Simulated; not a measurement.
# Sr_Si in Si3N4 (P6_3/m), charge −1, part 2 of 2

Wanted: the geometry of Sr_Si at charge −1 in Si3N4 (P6_3/m), and the states that it brings. We take a cell of 126 host atoms with 1 Si taken out and 1 Sr put in.

Plane-wave PAW DFT, PBEsol; relaxation and single points of a defect supercell at fixed charge in a uniform background.

So far: Set-up; Relaxation, PBEsol.

## Step 3: Single point on the relaxed structure

Level of this step: plane-wave PAW DFT, PBEsol; single point of a charged defect supercell on the structure relaxed with PBEsol; PAW set soft_1.

The relaxed structure is kept and the sampling changed to a 2×2×2 shifted mesh. This run also reports how far each state near the gap is spread, and the spin density at the nuclei.

The sampling is now a 2×2×2 shifted mesh.

qm1_M1.point/input.yaml

```yaml
crystal:
  checkpoint: "../qm1_M1.relax.run"
  host: checkpoint
total_charge: -1
basis:
  ecutwfc: 420
  xc_grid: 2
hamiltonian:
  xc: pbesol
  pseudopotentials: { kind: paw, paw: { folder: soft_1 }, xc_functional: pbe }
kpoints:
  mp_grid: { grid: [2, 2, 2], shift: [0.5, 0.5, 0.5] }
magnetization:
  spin_polarized: true
  initial_magnetization: 1
  spin_locking: { lock_magnetization: hard }
scf:
  occupations: { method: fermi_dirac, width: 0.01 }
  max_iter: 100
output:
  forces: true
  eigenvalues: true
  charged_corrections:
    epsilon: [4.29, 4.29, 4.37]
    static_epsilon: [8.29, 8.29, 8.25]
    defect_position: [0.352834, 0.473222, 0.583333]
  eigenstates: { localisation: true }
  populations: true
  efg: {}
  band_densities: [{ bands: [v1, v1] }, { bands: [c1, c1] }]
  write_density: true
  write_potential: true
  volumetric_format: npy
checkpoint:
  read: "../qm1_M1.relax.run"
  write: "../qm1_M1.point.run"
  compress: false
  write_wavefunctions: false
  write_every: 100000
```

The run is started by

```sh
$ dft run input.yaml --threads 4 --pin off --max-ram 15073MiB --backend cpu --events-out ev --progress --plain --runs-dir out
```

Numbers of over 12 decimals in the logs are rounded to 6 here.

The log of the run:

```text
[...]
crystal.checkpoint: the structure is that of <dir>, a `relax` run, at its step 12: its result, under pbesol at a charge of -1 e; 126 atoms read, 0 with a starting moment; crystal.structure_sha256 for this input is
Sr: output.efg is read without spin–orbit coupling, which moves field gradients at and beside such atoms by some per cent and up to a factor of two; PAW files take it under magnetization.noncollinear and magnetization.spin_orbit
[...]
Crystal: 126 atoms, lattice volume = 1318.628 Å³
Basis set: ecut = 420 eV, 25805 PW (Γ), exchange–correlation on 180×180×120 points (8 copies of the dense FFT grid, shifted against one another)
Bands: 418, of which v1, the nominal top of the filled ones, is band 292 counted from 1 (291 counted from 0)
Symmetry: 1 space group operations
[...]
k-points: 4 of 8 (time reversal used)
[...]
Stability of the state it starts from, as read at its close in the collinear treatment: not read negative (Ritz values of 1 − χ₀K, real part plus size of imaginary part, from 1.0 to 1.5, by its mixing steps under no symmetry); [...]
Starting moments: Σ|m| = 1 μB on 126 of 126 sites; this step starts from the density that it was given
[...]
iter 1 solved again at ethr=3.87e-7 eV; its pass at ethr=3.10e-3 eV (dr2=2.25e-3 eV) is discarded
[...]
SCF iter   7: F=-63818.526677 eV  HF=-63818.526677 eV  |F-HF|=6.05e-9  |Δ(HF+E_count)|=   1.65e-9  Δρ=5.21e-7 (↑3.41e-7 ↓5.21e-7)  dr2=8.69e-9  dr2_m=7.26e-10  M=1.000 μB ∫|m|=1.088 μB  ethr=1.41e-11  ⟨swp⟩=8.0  Hψ=18400  notcnv=0
SCF 1 converged in 7 iterations: F = -63818.526677 eV  dr2 = 8.69e-9
[...]
SCF converged after 7 iterations
[...]
Magnetization: 1.0000 μB (292.0000 up, 291.0000 down)
Absolute magnetization: 1.0880 μB (∫|ρ↑−ρ↓|, with the PAW one-centre terms)
[...]
Per-site moments (μB) at R_I (Å): [(0.000404033, 0.707327), (0.000368678, 0.677394), (5.669324165405683e-6, 0.707488), [... 123 left out ...]
Free energy (F): -63818.526677 eV
[...]
Internal energy: -63818.526677 eV  (E = F + TS)
E sigma→0 (E₀):  -63818.526677 eV
Entropy (-TS):   -0.000000 eV (-0.000 meV/atom)
Fermi energy:    8.495266 (↑ 10.465501, ↓ 8.495049) eV
[...]
--- Forces (eV/Å), atoms counted from 1 ---
  atom   1  Si     0.00940966    -0.00407779     0.00329548
  atom   2  Si    -0.00923946     0.00325894    -0.00465387
  [... 41 atoms left out ...]
  atom  44  Sr    -0.00358466    -0.00360121    -0.00355390
  [... 4 atoms left out ...]
  atom  49  Si    -0.00284165     0.00013010    -0.01233636
  [... 12 atoms left out ...]
  atom  62  N     -0.01321772    -0.01617697     0.00009483
  [... 4 atoms left out ...]
  atom  67  N      0.00977623     0.00108578    -0.00111530
  [... 3 atoms left out ...]
  atom  71  N     -0.00271509    -0.00233520     0.00919704
  [... 11 atoms left out ...]
  atom  83  N     -0.00905486     0.00082391     0.00217479
  [... 2 atoms left out ...]
  atom  86  Si    -0.00010510    -0.00106295     0.00385716
  [... 4 atoms left out ...]
  atom  91  Si    -0.00761661     0.00505423     0.00906115
  [... 21 atoms left out ...]
  atom 113  N      0.00084062     0.00366707    -0.00708719
  [... 13 atoms left out ...]
  max |Σ_I F_I| component: 3.94e-5 eV/Å
--- PAW observables at the nuclei: V_zz in 10²¹ V/m², potentials from the cell's mean, atoms counted from 1 ---
  [... 2 lines on atoms farther from the defect left out ...]
  atom   2  Si V_zz =    +2.730130   η = 0.9619   by run symmetry: allowed
            electrostatic potential = -1360.666714 V   contact ρ = 12820.486468 e/Å³   contact ρ_s (e/Å³): all electrons -0.011025, valence -0.010137
  [... 82 lines on atoms farther from the defect left out ...]
  atom  44  Sr V_zz =    -3.227289   η = 0.6067   by run symmetry: allowed
[...]
atom  49  Si V_zz =    -3.354903   η = 0.3671   by run symmetry: allowed
[...]
atom  62  N  V_zz =    -5.960810   η = 0.5214   by run symmetry: allowed
[...]
atom  67  N  V_zz =    +3.516449   η = 0.1830   by run symmetry: allowed
[...]
atom  71  N  V_zz =    +3.299341   η = 0.8598   by run symmetry: allowed
[...]
atom  83  N  V_zz =    -4.667853   η = 0.1329   by run symmetry: allowed
[...]
atom  86  Si V_zz =    +2.732542   η = 0.9601   by run symmetry: allowed
[...]
atom  91  Si V_zz =    -3.355626   η = 0.3700   by run symmetry: allowed
[...]
atom 113  N  V_zz =    +3.300439   η = 0.8577   by run symmetry: allowed
[...]
F Makov-Payne    = n/a  (the rows are of the electrons' constant alone; dft place-levels tells what screens the charge)
[...]
--- Band table (eV; the first three rows and the last of 8) ---
[...]
[... further k-points left out ...]
--- Löwdin populations: 126 sites ---
  site symbol       q [e]    m [muB]
     0     Si      2.6465     0.0003
     1     Si      2.7008     0.0001
  [... 41 atoms left out ...]
    43     Sr      8.1325     0.0291
  [... 4 atoms left out ...]
    48     Si      2.6713    -0.0004
  [... 12 atoms left out ...]
    61      N      5.9111     0.4757
  [... 4 atoms left out ...]
    66      N      6.0843     0.0288
  [... 3 atoms left out ...]
    70      N      6.0816     0.0486
  [... 11 atoms left out ...]
    82      N      5.9042     0.0129
  [... 2 atoms left out ...]
    85     Si      2.7008     0.0001
  [... 4 atoms left out ...]
    90     Si      2.6712    -0.0004
  [... 21 atoms left out ...]
   112      N      6.0817     0.0486
  [... 13 atoms left out ...]
  spilling = 0.014467 (of n_electrons = 583.000000)
--- Band densities, each state counted as filled ---
  window                                       electrons  max residual (eV)  cut levels
  bands: [v1, v1]                    1.000000 + 1.000000             3.4e-4           0
  bands: [c1, c1]                    1.000000 + 1.000000             2.5e-4           0
```

The job ended after 9.9 min (4 threads of Arm Neoverse V1, shared host; peak memory 9.9 GiB).

Under PBEsol at a 2×2×2 shifted mesh the largest force component on this structure is 0.03 eV/Å.

From eigenstates.tsv, first k-point; energies on the run's zero. The participation number counts the atoms that a state is spread over, of 126; bands count from 0.

| spin | band | energy (eV) | occupation | participation | largest share on | share |
| --- | --- | --- | --- | --- | --- | --- |
| down | 285 | 7.857 | 1.00 | 21.7 | N113 | 0.13 |
| down | 286 | 7.905 | 1.00 | 21.5 | N62 | 0.11 |
| down | 287 | 7.986 | 1.00 | 23.4 | N71 | 0.14 |
| down | 288 | 8.020 | 1.00 | 35.3 | N113 | 0.09 |
| down | 289 | 8.183 | 1.00 | 10.6 | N71 | 0.19 |
| down | 290 | 8.285 | 1.00 | 9.4 | N67 | 0.28 |
| down | 291 | 8.666 | 0.00 | 5.5 | N62 | 0.37 |
| down | 292 | 12.639 | 0.00 | 77.4 | Si56 | 0.05 |
| down | 293 | 12.693 | 0.00 | 60.8 | Si56 | 0.06 |
| down | 294 | 12.838 | 0.00 | 89.8 | Si56 | 0.04 |
| down | 295 | 12.867 | 0.00 | 84.1 | Si56 | 0.03 |
| up | 286 | 7.845 | 1.00 | 16.5 | N113 | 0.14 |
| up | 287 | 7.893 | 1.00 | 32.8 | N64 | 0.08 |
| up | 288 | 7.990 | 1.00 | 41.7 | N113 | 0.06 |
| up | 289 | 8.116 | 1.00 | 16.0 | N71 | 0.16 |
| up | 290 | 8.185 | 1.00 | 13.3 | N113 | 0.17 |
| up | 291 | 8.265 | 1.00 | 13.0 | N67 | 0.23 |
| up | 292 | 12.622 | 0.00 | 61.2 | Si56 | 0.07 |
| up | 293 | 12.677 | 0.00 | 70.1 | Si56 | 0.05 |
| up | 294 | 12.833 | 0.00 | 90.9 | Si56 | 0.04 |
| up | 295 | 12.863 | 0.00 | 84.9 | Si100 | 0.03 |
| up | 296 | 12.908 | 0.00 | 41.9 | Si4 | 0.06 |

Under PBEsol at the first k-point of a 2×2×2 shifted mesh, the highest filled state is spin down, spread over 9 of 126 atoms, and the lowest empty one, 0.38 eV above it, is spin down, spread over 6 of 126 atoms.

Valence electrons by atom (Löwdin), nearest atoms first, with the excess over far atoms of the same element, which can also hold differences between inequivalent host sites (the log counts sites from 0):

| atom | distance from the centre (Å) | electrons | excess |
| --- | --- | --- | --- |
| Sr44 | 0.36 | 8.132 | - |
| N67 | 2.03 | 6.084 | 0.175 |
| N71 | 2.08 | 6.082 | 0.172 |
| N113 | 2.08 | 6.082 | 0.172 |
| N62 | 2.58 | 5.911 | 0.002 |
| Si2 | 2.93 | 2.701 | 0.055 |
| Si86 | 2.93 | 2.701 | 0.055 |
| N83 | 3.02 | 5.904 | -0.005 |

The largest moments in the atoms' spheres: N62 0.30, N76 0.15, Sr44 0.04, N113 0.03, N71 0.03, N67 0.02 μB.

Contact couplings A = (2/3) μ0 ge μB gN μN ρs / (2S h), for each element's most abundant magnetic isotope:

| atom | isotope | distance from the centre (Å) | contact spin density (e/Å³) | A (MHz) |
| --- | --- | --- | --- | --- |
| Si52 | 29Si | 3.28 | -0.154 | 20.2 |
| N62 | 14N | 2.58 | 0.300 | 14.4 |
| Si56 | 29Si | 3.26 | -0.107 | 14.1 |
| Si46 | 29Si | 5.60 | -0.0455 | 6.0 |
| Si88 | 29Si | 5.60 | -0.0455 | 6.0 |
| N76 | 14N | 4.73 | 0.118 | 5.7 |
| Si85 | 29Si | 8.15 | 0.0146 | -1.9 |
| Si1 | 29Si | 8.15 | 0.0146 | -1.9 |
| Si89 | 29Si | 3.17 | -0.0139 | 1.8 |
| Si47 | 29Si | 3.17 | -0.0138 | 1.8 |

Spin density in the ab plane at fractional z = 0.583, through the centre, with atoms of Si and Sr and N within 0.45 Å of it.

Ten even steps from '0' (0.00 e/Å³) to '9' (0.48 e/Å³), each cell a mean:
```
0000000000000000000000000000000000000
0000000000000000000000000000000000000
0000000000000000000000000000000000000
0000000000000000000000000000000000000
0000000000000000000000000000000000000
0000000000000000000000000000000000000
0000000000000000000000000000000000000
0000000000000000000000000000000000000
0000000000000000000000000000000000000
0000000000000000000000000000000000000
0000000000000000000000000000000000000
0000000000000000000000000000000000000
0000000000000000000000000000000000000
0000000000000000000000000000000000000
0000000000000000000000000000000000000
0000000000001110000000000000000000000
0000000000049400000000000000000000000
0000000000158200000000000000000000000
0000000000398200000000000000000000000
0000000000110000000000000000000000000
0000000000000000000000000000000000000
0000000441000000000000000000000000000
0000023210000000000000000000000000000
0000132000000000000000000000000000000
```
Columns run along a (13.2 Å), rows up along b (13.2 Å). Atoms in or near the plane, at fractional coordinates: Si at (0.02, 0.80), Sr at (0.35, 0.45), Si at (0.69, 0.14), Si at (0.18, 0.19), Si at (0.53, 0.88), Si at (0.86, 0.55), Si at (0.12, 0.64), Si at (0.46, 0.30), Si at (0.79, 0.98), N at (0.00, 0.67), N at (0.32, 0.26), N at (0.67, 0.00), N at (0.19, 0.46), N at (0.54, 0.12) and more.

Valence density in the ab plane at fractional z = 0.583, through the centre, with atoms of Si and Sr and N within 0.45 Å of it. It is the smooth field of the valence electrons, not physical close to the nuclei.

Values in e/Å³, 13 rows by 16 columns, each cell a mean:
```
0.0 0.1 0.2 0.1 0.1 0.1 0.1 0.1 0.2 0.8 1.9 0.8 0.2 0.2 0.1 0.0
0.2 0.2 0.1 0.1 0.4 0.2 0.1 0.2 0.2 0.4 0.2 0.1 0.2 0.2 0.6 0.4
0.2 0.2 0.2 1.8 2.3 0.3 0.1 0.3 1.6 1.8 0.2 0.1 0.1 1.4 2.9 0.9
1.6 0.5 0.5 1.4 0.5 0.0 0.0 0.4 2.0 1.0 0.1 0.1 0.2 0.7 0.6 0.7
2.1 0.4 0.2 0.2 0.0 0.0 0.0 0.1 0.2 0.1 0.1 0.1 0.1 0.1 0.4 2.2
0.2 0.2 0.2 0.2 0.1 0.1 0.1 0.1 0.1 0.1 0.2 0.1 0.2 0.2 0.4 0.5
0.1 0.1 1.0 2.2 0.6 1.4 1.7 0.3 0.6 2.0 0.6 0.1 0.2 0.5 1.2 0.3
0.1 0.2 1.5 1.4 1.0 2.1 1.2 0.3 1.7 1.7 0.2 0.0 0.2 2.1 2.3 0.3
0.1 0.1 0.1 0.1 0.4 1.0 0.6 0.3 0.4 0.1 0.0 0.0 0.2 0.6 0.3 0.1
0.1 0.1 0.2 0.3 1.7 2.7 0.8 0.2 0.2 0.1 0.0 0.1 0.1 0.1 0.1 0.1
0.2 0.2 0.2 0.4 0.7 0.4 0.1 0.2 0.6 0.9 0.3 0.2 0.2 0.1 0.8 0.9
0.1 0.2 1.1 1.8 0.3 0.1 0.1 0.5 2.6 1.8 0.4 0.4 0.2 0.8 2.8 1.0
0.0 0.2 2.0 1.5 0.2 0.1 0.1 0.3 0.5 0.3 1.9 1.9 0.4 0.6 0.4 0.1
```
Columns run along a (13.2 Å), rows up along b (13.2 Å). Atoms in or near the plane, at fractional coordinates: Si at (0.02, 0.80), Sr at (0.35, 0.45), Si at (0.69, 0.14), Si at (0.18, 0.19), Si at (0.53, 0.88), Si at (0.86, 0.55), Si at (0.12, 0.64), Si at (0.46, 0.30), Si at (0.79, 0.98), N at (0.00, 0.67), N at (0.32, 0.26), N at (0.67, 0.00), N at (0.19, 0.46), N at (0.54, 0.12) and more.

Electrostatic potential energy in the ab plane at fractional z = 0.583, through the centre, with atoms of Si and Sr and N within 0.45 Å of it. With pseudopotentials it is smooth inside the atoms' cores, unlike the true potential.

Ten even steps from '0' (-42 eV) to '9' (14 eV), each cell a mean:
```
9999999999999999999887731363463589999
9999999999999999987433678873346899999
8777899999999999863553689988889999999
4325899997688999742436899999999975577
6536899830179999866543699999998500353
3468998401599999997201699999998324752
4578766668999999997337999999999889876
0265333689999999999889999999999999862
2543644799999999999999999999999988741
8743358999999999999999999999997533577
9877899999999988899999999999873563589
9999998768997535789997678999852435899
9999972027851001799830169999876544699
9999951268600005898511599999997201699
9999988998621368887668999999996226899
9999999998877888533379999999999889999
9999999988863364463479999999999999999
9999987667500363334799999999999999999
9999853335435886678999999877889999999
9998536447999999999987885333689998668
9997433578999999997411543644799951038
9998874237999999985114743357999721379
9999840048999999997788875458875667999
9999854689999999999999851036433379999
```
Columns run along a (13.2 Å; values clipped at the 3rd and 97th percentile), rows up along b (13.2 Å). Atoms in or near the plane, at fractional coordinates: Si at (0.02, 0.80), Sr at (0.35, 0.45), Si at (0.69, 0.14), Si at (0.18, 0.19), Si at (0.53, 0.88), Si at (0.86, 0.55), Si at (0.12, 0.64), Si at (0.46, 0.30), Si at (0.79, 0.98), N at (0.00, 0.67), N at (0.32, 0.26), N at (0.67, 0.00), N at (0.19, 0.46), N at (0.54, 0.12) and more.

From the caveats of place-levels on the PBEsol run of this state at a 2×2×2 shifted mesh, each cut to its opening words:

- charge −1 (1 μB): it parts from the run at its places by a charge that spreads by about 3.5 Å along one vector (2 Å or more is wide), by its potential at epsilon [4.29, 4.29, [...]

## Step 4: Results

* charge: −1
* total moment: 1.00 μB, locked in the input
* energy gained in the first finished relaxation of this state as set up: 17.12 eV, from the randomly displaced start
* largest displacement from the ideal sites: 0.85 Å
* neighbours of Sr44: N 2.21, N 2.21, N 2.22, N 2.22, N 2.82, Si 2.93, Si 2.96, Si 2.96 Å
* correction by place-levels, image charge and alignment (PBEsol): 0.06 eV
* move of Sr44 off its site: 0.36 Å
* highest filled state at the first k-point: spin down, spread over 9 of 126 atoms
* lowest empty state at the first k-point: 0.38 eV above it, spin down, spread over 6 of 126 atoms
* largest moment in an atom's sphere: 0.30 μB on N62
* largest contact hyperfine coupling: 20 MHz (29Si, Si52)

At charge −1 the cell relaxes by 17.12 eV from its start (a figure that depends in part on that start) in its first finished relaxation; after the last one (PBEsol) atoms stand up to 0.85 Å from the ideal sites; at the first k-point the highest filled state is spread over 9 of 126 atoms and the lowest empty one lies 0.38 eV above it. place-levels (PBEsol) holds charge −1 at 1 μB, and puts (0/−1) at 0.21 eV and (−1/−2) at 1.00 eV above the valence top, with a gap of 4.19 eV. The energy fell by 17.115 eV from the randomly displaced start; against the sites as typed, N62 ends farthest off, by 0.85 Å. Against a neutral run at the same places, place-levels reads the difference in charge as wide (3.54 Å where it is widest against the cell, wide from 1.98 Å); the carrier so read can be that of either run. Limits: the images are only 8.7 Å apart; PBEsol makes the gap too small and tends to spread out bound carriers.

[Logs are printed without paths, hosts, clocks, repeated set-up lines and the standing remarks that a program may print on its own settings, such as how far it seeks lower states.]

[Hosts, paths, dates, database ids (printed as entryN), source tags and the programs' standing remarks are cut or masked in the printed files.]

[A defect's name tells the site on which it was built; relaxed atoms can leave that site.]

[For some hosts the program warned that the k-mesh of the response run may be too coarse for force constants and the static dielectric constant; such warnings are not shown here.]
